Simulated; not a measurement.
# TiRu (Pm-3m): vibrational entropy S against temperature, fitted and tested on a withheld row

System: TiRu (Pm-3m), 1 Ti and 1 Ru in the cell. Cell as run: a = 3.046, b = 3.046, c = 3.046 Å, angles 90.0, 90.0, 90.0°, 2 atoms. From the study “TiRu (Pm-3m): from the cell to its phonons”.

Method: DFT PBEsol, scalar-relativistic, plane waves, PAW; PAW set soft_1. Settings shared by all rows: cutoff 420 eV, 16×16×16 k-mesh, 4×4×4 q-mesh, Methfessel-Paxton occupations, smearing width 0.2 eV, PAW set soft 1. These are harmonic frequencies at zero temperature: anharmonic shifts, linewidths and thermal expansion are left out.

Harmonic thermodynamic functions per atom, from the density of states. Interpolated from a 4×4×4 q mesh.

The table, with one value held back:

```tsv
temperature (K)	vibrational entropy S (J/mol-atom/K)
0	0.00
50	0.94
100	5.87
200	17.34
300	26.10
400	32.77
500	?
600	42.51
700	46.28
800	49.56
900	52.46
1000	55.06
```

What vibrational entropy S should the row at temperature = 500 K hold? Fit a suitable law to the other rows.

**Law.** At high temperature the harmonic entropy is S = 3R [ln(T/θ₀) + 1] + b/T², with kθ₀ the geometric mean of ħω, so S − 3R ln T is a straight line in 1/T² (3R = 24.943 J/(mol K), T in K). Only rows from 300 K up are used. In symbols, S − 3R ln T = c0 + c1 (10⁴/T²), with vibrational entropy S in J/mol-atom/K.

**Fit.** Least squares on 7 rows: the means are 0.0371096 for 10⁴/T² and -116.952 for S − 3R ln T; the sums about the means are Sxx = 0.00829651 and Sxy = 0.0877757. So c1 = Sxy/Sxx = 10.5798 and c0 = -116.952 − c1 × 0.0371096 = -117.344.

```tsv
temperature (K)	10⁴/T²	S − 3R ln T	computed	fit	computed − fit
300	0.11111	-116.1717	26.10	26.103	-0.003
400	0.0625	-116.6775	32.77	32.765	0.005
600	0.027778	-117.0512	42.51	42.511	-0.001
700	0.020408	-117.1262	46.28	46.278	0.002
800	0.015625	-117.1769	49.56	49.558	0.002
900	0.012346	-117.2149	52.46	52.461	-0.001
1000	0.01	-117.2429	55.06	55.065	-0.005
```

The intercept is 3R (1 − ln θ₀), so θ₀ = exp(1 − c0/3R) = 300 K, or 209 cm⁻¹.

**Prediction.** At temperature = 500 K, 10⁴/T² = 0.04, the fit gives S − 3R ln T = -116.9208, so the law predicts 38.093 J/mol-atom/K. The computed value is 38.10 J/mol-atom/K, within one unit of its last digit of the prediction. The row lies between fitted rows, so this is an interpolation.

The run (DFPT phonons, PBEsol, TiRu, 2 atoms, k-mesh 16×16×16, cutoff 420 eV, q-mesh 4×4×4) took 3.3 min on 4 threads of AMD EPYC 9R45 (Zen 5), shared host.

[Logs are printed without paths, hosts, clocks, repeated set-up lines and the standing remarks that a program may print on its own settings, such as how far it seeks lower states.]

[Hosts, paths, dates, database ids (printed as entryN), source tags and the programs' standing remarks are cut or masked in the printed files.]
